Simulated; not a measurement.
# GaN (P6_3mc): Ba_Ga, q = −1, part 2 of 2

One charge state (−1) of a substitutional impurity in GaN (P6_3mc), run in a cell of 72 host atoms with 1 Ga taken out and 1 Ba put in.

Plane-wave PAW DFT, r2SCAN; relaxation and single points of a defect supercell at fixed charge in a uniform background.

So far: The structure; Relaxation, r2SCAN.

## Step 2: Relaxation, r2SCAN (continued)

Level of this step: plane-wave PAW DFT, r2SCAN; relaxation of all atoms of a defect supercell at fixed charge in a uniform background; PAW set soft_1.

Step by step:

```
step  energy less that of the first step (eV)  largest force component (eV/Å)
   1                                   0.0000                         10.9564
   2                                  -6.9414                          4.6925
   3                                  -9.8186                          1.0995
   4                                 -10.1687                          0.2083
   5                                 -10.1744                          0.6996
   6                                 -10.1965                          0.1061
   7                                 -10.1986                          0.0671
   8                                 -10.1958                          0.1973
   9                                 -10.1992                          0.0177
```

Relaxation step 8 was tried and not accepted.

The atoms that moved most (Å, from the sites as typed, ahead of the random displacement, the mean shift of all atoms taken out):

```
atom      dx      dy      dz  length
 N40   0.002  -0.001   0.637   0.637
 N35   0.319  -0.185  -0.190   0.415
 N43  -0.008   0.361  -0.189   0.408
 N11  -0.316  -0.172  -0.189   0.406
Ba34   0.017  -0.009   0.142   0.143
Ga37   0.042  -0.024   0.134   0.143
Ga13  -0.039  -0.023   0.134   0.142
Ga45   0.000   0.045   0.134   0.142
```

The largest force component ends at 0.0177 eV/Å, within the tolerance of 0.02 eV/Å. The energy fell by 10.20 eV, counted from the randomly displaced start.

Neighbours of Ba34 at the end:

```
atom  distance (Å)
 N35         2.392
 N11         2.411
 N43         2.412
 N40         2.448
Ga37         3.188
Ga45         3.203
Ga13         3.204
Ga58         3.206
Ga26         3.207
Ga66         3.218
 Ga2         3.219
Ga42         3.237
Ga10         3.238
```

## Step 3: Single point on the relaxed structure

The relaxed structure is kept and the sampling changed to a 2×2×2 shifted mesh. This run also reports how far each state near the gap is spread.

The sampling is now a 2×2×2 shifted mesh.

Contents of qm1.point/input.yaml:

```yaml
crystal:
  checkpoint: "../qm1.relax.run"
  host: checkpoint
total_charge: -1
basis:
  ecutwfc: 500
  xc_grid: 2
hamiltonian:
  xc: r2scan
  pseudopotentials: { kind: paw, paw: { folder: soft_1 } }
kpoints:
  mp_grid: { grid: [2, 2, 2], shift: [0.5, 0.5, 0.5] }
scf:
  occupations: { method: fermi_dirac, width: 0.01 }
  max_iter: 60
output:
  forces: true
  eigenvalues: true
  charged_corrections:
    epsilon: [5.83, 5.83, 6.02]
    static_epsilon: [10.1, 10.1, 11.19]
    defect_position: [0.444444, 0.555556, 0.499553]
  eigenstates: { localisation: true }
  populations: true
  band_densities: [{ bands: [v1, v1] }, { bands: [c1, c1] }]
  write_density: true
  write_potential: true
  volumetric_format: npy
checkpoint:
  read: "../qm1.relax.run"
  write: "../qm1.point.run"
  compress: false
  write_wavefunctions: false
  write_every: 100000
```

Command:

```console
$ dft run input.yaml --threads 4 --pin off --max-ram 15073MiB --backend cpu --events-out ev --progress --plain --runs-dir out
```

Numbers of over 12 decimals in the logs are rounded to 6 here.

What it wrote:

```text
[...]
crystal.checkpoint: the structure is that of <dir>, a `relax` run, at its step 9: its result, under r2scan at a charge of -1 e; 72 atoms read, 0 with a starting moment; crystal.structure_sha256 for this input is
[...]
Crystal: 72 atoms, lattice volume = 818.845 Å³
Basis set: ecut = 500 eV, 20899 PW (Γ), exchange–correlation on 144×144×160 points (8 copies of the dense FFT grid, shifted against one another)
Bands: 395, of which v1, the nominal top of the filled ones, is band 323 counted from 1 (322 counted from 0)
Symmetry: 1 space group operations
[...]
k-points: 4 of 8 (time reversal used)
[...]
Stability of the state it starts from, as read at its close in the unpolarized treatment: not read negative (Ritz values of 1 − χ₀K, real part plus size of imaginary part, from 1.1 to 1.3, by its mixing steps under no symmetry)
[...]
SCF iter   7: F=-152508.980547 eV  HF=-152508.980547 eV  |F-HF|=2.15e-9  |Δ(HF+E_count)|=   3.36e-8  Δρ=3.39e-6  dr2=7.06e-8  dr2_τ=7.85e-9  ethr=1.55e-11  ⟨swp⟩=6.0  Hψ=9601  notcnv=0
SCF 1 converged in 7 iterations: F = -152508.980547 eV  dr2 = 7.06e-8
[...]
SCF converged after 7 iterations
Free energy (F): -152508.980547 eV
[...]
Internal energy: -152508.980547 eV  (E = F + TS)
E sigma→0 (E₀):  -152508.980547 eV
Fermi energy:    11.718160 eV
[...]
--- Forces (eV/Å), atoms counted from 1 ---
  atom   1  Ga    -0.01532655     0.00035428    -0.00014276
  atom   2  Ga     0.01988647     0.04235639     0.00095263
  [... 7 atoms left out ...]
  atom  10  Ga     0.00245781     0.00587846     0.02640259
  atom  11  N      0.07736373    -0.07780790     0.07500292
  [... 14 atoms left out ...]
  atom  26  Ga     0.00843541    -0.00277442    -0.00080022
  [... 7 atoms left out ...]
  atom  34  Ba    -0.16389960     0.09375539    -0.16517050
  atom  35  N      0.07998004    -0.03533508    -0.02174734
  [... 4 atoms left out ...]
  atom  40  N     -0.01892536     0.01044926     0.12462766
  [... 1 atom left out ...]
  atom  42  Ga    -0.00837429    -0.00688263     0.02562991
  atom  43  N      0.10247247    -0.03939361     0.07240874
  [... 22 atoms left out ...]
  atom  66  Ga    -0.02420384    -0.03329899     0.00114406
  [... 6 atoms left out ...]
  max |Σ_I F_I| component: 2.36e-3 eV/Å
[...]
F Makov-Payne    = n/a  (the rows are of the electrons' constant alone; dft place-levels tells what screens the charge)
[...]
--- Band table (eV) ---
[...]
[... further k-points left out ...]
--- Löwdin populations: 72 sites ---
  site symbol       q [e]
     0     Ga     12.1576
     1     Ga     12.2178
  [... 7 atoms left out ...]
     9     Ga     12.2149
    10      N      6.0032
  [... 14 atoms left out ...]
    25     Ga     12.2179
  [... 7 atoms left out ...]
    33     Ba      7.8938
    34      N      6.0078
  [... 4 atoms left out ...]
    39      N      5.9841
  [... 1 atom left out ...]
    41     Ga     12.2150
    42      N      6.0030
  [... 22 atoms left out ...]
    65     Ga     12.2179
  [... 6 atoms left out ...]
  spilling = 0.002309 (of n_electrons = 646.000000)
--- Band densities, each state counted as filled ---
  window                                       electrons  max residual (eV)  cut levels
  bands: [v1, v1]                               2.000000            8.9e-10           0
  bands: [c1, c1]                               2.000000             3.1e-5           0
```

Run time: 4.5 min. Hardware: 4 threads of Arm Neoverse V1, shared host; peak memory 7.1 GiB.

Reading the cycles: dr2 is the Hartree energy of the density residual (eV), the measure of convergence; HF is the Harris–Foulkes estimate of the energy, which meets the free energy F at convergence.

Under r2SCAN at a 2×2×2 shifted mesh the largest force component on this structure is 0.17 eV/Å, so it isn't at rest in these settings.

States next to the filling edge at the first k-point, on the run's own zero (eigenstates.tsv). The participation number counts the atoms that a state is spread over, of 72; bands count from 0.

```
spin  band  energy (eV)  occupation  participation  largest share on  share
both   317        9.358        2.00           42.8               N36   0.06
both   318        9.436        2.00           43.7               N11   0.05
both   319        9.769        2.00            9.0               N35   0.23
both   320        9.949        2.00            6.3               N40   0.34
both   321       10.352        2.00            6.8               N35   0.30
both   322       10.431        2.00            8.5               N43   0.20
both   323       13.620        0.00           66.5               N24   0.02
both   324       14.320        0.00           56.7               N64   0.03
both   325       14.432        0.00           57.3               N72   0.04
both   326       14.641        0.00           62.8               N56   0.03
both   327       14.696        0.00           59.7                N7   0.03
```

Under r2SCAN at the first k-point of a 2×2×2 shifted mesh, the highest filled state is spread over 9 of 72 atoms, and the lowest empty one, 3.19 eV above it, is spread over 67 of 72 atoms.

Löwdin populations of the atoms near the centre, and their excess over far atoms of the same element, which can also hold differences between inequivalent host sites (the log counts sites from 0):

```
atom  distance from the centre (Å)  electrons  excess
Ba34                          0.14      7.894       -
 N11                          2.35      6.003   0.173
 N43                          2.35      6.003   0.173
 N35                          2.36      6.008   0.178
 N40                          2.58      5.984   0.154
 Ga2                          3.21     12.218   0.064
Ga10                          3.21     12.215   0.061
Ga42                          3.22     12.215   0.061
```

Smooth density of the highest filled band in the ac plane at fractional y = 0.556, through the centre, with atoms of Ga and N and Ba within 0.45 Å of it.

Values in Å⁻³, 13 rows by 16 columns, each cell a mean:
```
0.00 0.00 0.00 0.00 0.00 0.00 0.00 0.00 0.00 0.00 0.00 0.00 0.00 0.00 0.00 0.00
0.00 0.00 0.00 0.00 0.00 0.00 0.01 0.02 0.01 0.00 0.00 0.00 0.00 0.00 0.00 0.00
0.00 0.00 0.00 0.00 0.00 0.01 0.09 0.23 0.03 0.00 0.00 0.00 0.00 0.00 0.00 0.00
0.00 0.00 0.00 0.00 0.00 0.00 0.08 0.22 0.02 0.00 0.00 0.00 0.00 0.00 0.00 0.00
0.00 0.00 0.00 0.00 0.00 0.00 0.02 0.04 0.01 0.00 0.00 0.00 0.00 0.00 0.00 0.00
0.00 0.00 0.00 0.00 0.00 0.01 0.01 0.01 0.01 0.00 0.00 0.00 0.00 0.00 0.00 0.00
0.00 0.01 0.01 0.00 0.01 0.01 0.03 0.04 0.01 0.01 0.01 0.00 0.01 0.00 0.00 0.00
0.00 0.00 0.00 0.00 0.01 0.00 0.04 0.07 0.02 0.01 0.01 0.00 0.00 0.00 0.00 0.00
0.00 0.00 0.00 0.00 0.00 0.00 0.00 0.00 0.00 0.00 0.00 0.00 0.00 0.00 0.00 0.00
0.00 0.00 0.00 0.00 0.00 0.00 0.00 0.01 0.00 0.00 0.00 0.00 0.00 0.00 0.00 0.00
0.00 0.00 0.00 0.00 0.00 0.00 0.01 0.02 0.00 0.00 0.00 0.00 0.01 0.00 0.00 0.00
0.00 0.00 0.00 0.00 0.00 0.00 0.00 0.00 0.00 0.00 0.00 0.00 0.00 0.00 0.00 0.00
0.00 0.00 0.00 0.00 0.00 0.00 0.00 0.00 0.00 0.00 0.00 0.00 0.00 0.00 0.00 0.00
```
Columns run along a (9.5 Å), rows up along c (10.4 Å). Atoms in or near the plane, at fractional coordinates: Ga at (0.11, 0.50), N at (0.11, 0.18), Ga at (0.11, 0.00), N at (0.11, 0.69), Ba at (0.45, 0.51), N at (0.45, 0.19), Ga at (0.44, 0.99), N at (0.44, 0.75), Ga at (0.78, 0.50), N at (0.78, 0.18), Ga at (0.78, 0.00), N at (0.78, 0.69).

Smooth density of the lowest empty band in the ac plane at fractional y = 0.556, through the centre, with atoms of Ga and N and Ba within 0.45 Å of it.

Ten even steps from '0' (-0.65 × 1e-2 Å⁻³) to '9' (3.68 × 1e-2 Å⁻³), each cell a mean:
```
111111111111011111111111111
112211111111111111112221111
112221111111111111112221111
111111111111111111111111111
211111221123321122211111222
112211222125642122112211222
126852121123321121126852122
138962111111211121137962121
123431111111111111123431121
111111221112221112111111222
222122221112221112222122222
110012211111111111221012111
111111111111111111111111111
111111111111111111111111111
111111111111111111111111111
111111111111111111111111111
111111122111111122111111222
111211122111211122111211122
124531121124531121124542111
136641111136852111125752111
123421111123431111113431111
111111111111111111111111111
221111111122122111111112222
210011111121012111111012211
```
Columns run along a (9.5 Å), rows up along c (10.4 Å). Atoms in or near the plane, at fractional coordinates: Ga at (0.11, 0.50), N at (0.11, 0.18), Ga at (0.11, 0.00), N at (0.11, 0.69), Ba at (0.45, 0.51), N at (0.45, 0.19), Ga at (0.44, 0.99), N at (0.44, 0.75), Ga at (0.78, 0.50), N at (0.78, 0.18), Ga at (0.78, 0.00), N at (0.78, 0.69).

Valence density in the ac plane at fractional y = 0.556, through the centre, with atoms of Ga and N and Ba within 0.45 Å of it. It is the smooth field of the valence electrons, not physical close to the nuclei.

Ten steps, logarithmic in the rise over the least value, from '0' (0 e/Å³) to '9' (32 e/Å³), each cell a mean:
```
137852111148962111137862111
112211111113321111112221111
000000000000100000000000011
000000000011110000000000000
000000000123431100000000000
112221111135542111112221111
134442111134542111134442111
134542100012321000135542100
123431000011110000123431000
012211000122321000012211000
024431000233233100014531000
148962000232223200138972100
147852100233332100137862111
112321110122321001112321111
000000000001100000000000011
000000000000000000000000000
000000000000000000000000000
112211111112221111112221111
134432111134442111134442111
135542100135542100134542100
124431000123431000123432000
012210000012210000012221000
024531000013421000024531000
149962100148962101138972100
```
Columns run along a (9.5 Å), rows up along c (10.4 Å). Atoms in or near the plane, at fractional coordinates: Ga at (0.11, 0.50), N at (0.11, 0.18), Ga at (0.11, 0.00), N at (0.11, 0.69), Ba at (0.45, 0.51), N at (0.45, 0.19), Ga at (0.44, 0.99), N at (0.44, 0.75), Ga at (0.78, 0.50), N at (0.78, 0.18), Ga at (0.78, 0.00), N at (0.78, 0.69).

From the caveats of place-levels on the r2SCAN run of this state at a 2×2×2 shifted mesh, each cut to its opening words:

- charge −1: its alignment with the host at atomic sites is doubtful: the mean over the far sites moves by +0.0817 eV from their farther parts to their nearer, more than [...]
- charge −1: its displacements don't fall off away from the defect: farther atoms stand 0.031 Å off the host's places

## Step 4: What came out

| Property | Result |
| --- | --- |
| charge | −1 |
| total moment | none, the run has no spin polarisation |
| energy gained in the first finished relaxation of this state as set up | 10.20 eV, from the randomly displaced start |
| largest displacement from the ideal sites | 0.64 Å |
| neighbours of Ba34 | N 2.39, N 2.41, N 2.41, N 2.45, Ga 3.19, Ga 3.20, Ga 3.20, Ga 3.21, Ga 3.21, Ga 3.22, Ga 3.22, Ga 3.24, Ga 3.24 Å |
| correction by place-levels, image charge and alignment (r2SCAN) | -0.09 eV |
| move of Ba34 off its site | 0.14 Å |
| highest filled state at the first k-point | spread over 9 of 72 atoms |
| lowest empty state at the first k-point | 3.19 eV above it, spread over 67 of 72 atoms |

**Reading.** At charge −1 the cell relaxes by 10.20 eV from its start (a figure that depends in part on that start) in its first finished relaxation; after the last one (r2SCAN) atoms stand up to 0.64 Å from the ideal sites; at the first k-point the highest filled state is spread over 9 of 72 atoms and the lowest empty one lies 3.19 eV above it. place-levels (r2SCAN) holds charge −1 at 0 μB, and puts (0/−1) at 0.84 eV above the valence top, with a gap of 2.35 eV. The energy fell by 10.199 eV from the randomly displaced start; against the sites as typed, N40 ends farthest off, by 0.64 Å, once the mean shift is taken out. Against a neutral run at the same places, place-levels reads the difference in charge as narrow (1.33 Å where it is widest against the cell, wide from 1.43 Å); the carrier so read can be that of either run. Keep in mind: r2SCAN makes the gap too small and tends to spread out bound carriers; spin–orbit coupling, which can matter with heavy atoms, is left out; force components of up to 0.17 eV/Å remain in a run at the final settings.

[Logs are printed without paths, hosts, clocks, repeated set-up lines and the standing remarks that a program may print on its own settings, such as how far it seeks lower states.]

[Hosts, paths, dates, database ids (printed as entryN), source tags and the programs' standing remarks are cut or masked in the printed files.]

[A defect's name tells the site on which it was built; relaxed atoms can leave that site.]

[For some hosts the program warned that the k-mesh of the response run may be too coarse for force constants and the static dielectric constant; such warnings are not shown here.]
